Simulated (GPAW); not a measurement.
An input for GPAW 26.7.0 (SrHfN2 (R-3m)):

```python
import json
import numpy as np
from gpaw.mpi import world
from gpaw.response.g0w0 import G0W0

gw = G0W0('full.gpw',
    filename='gw',
    kpts=[0, 10],
    bands=(14, 18),
    ecut=65,
    nbands=68,
    integrate_gamma='WS',
    ppa=True)
gw.calculate()
res = {mode: {k: v for k, v in r.items() if k != 'sigma_eskwn'}
       for mode, r in gw.all_results.items()}

if world.rank == 0:
    with open('result.json', 'w') as f:
        json.dump(res, f, default=lambda x: x.tolist())
```

```sh
mpirun -n 4 gpaw python run.py
```

The stored states that it reads are on a 4×4×4 mesh. It takes space group R-3m (No. 166, trigonal). The conventional cell has a = 3.357 Å, b = 3.357 Å, c = 17.766 Å, α = 90.00°, β = 90.00°, γ = 120.00°. Sr has 6 N at 2.64 Å nearest. Nearest to Hf lie 6 N at 2.26 Å. Nearest to N lie 3 Hf at 2.26 Å and 3 Sr at 2.64 Å. Farther neighbours and most contacts between anions are not listed.

Q: How long will it take on 4 MPI ranks of Arm Neoverse V2, shared host, and how much memory?

It took 80 s; on shared hardware allow 40 s to 2.7 min. Peak host memory was 2.0 GiB.

The screening grows as filled bands × empty bands × pairs of k points, times the square of the screening basis for the matrix.

[Paths, hosts, dates, memory and timing lines, banners, echoed tables and standing remarks are left out of the program output.]

[Logs are printed without paths, hosts, clocks, repeated set-up lines and the standing remarks that a program may print on its own settings, such as how far it seeks lower states.]

[Runs of the session that timed out or met a known fault of the program may be left out.]

[Hosts, paths, dates, database ids (printed as entryN), source tags and the programs' standing remarks are cut or masked in the printed files.]
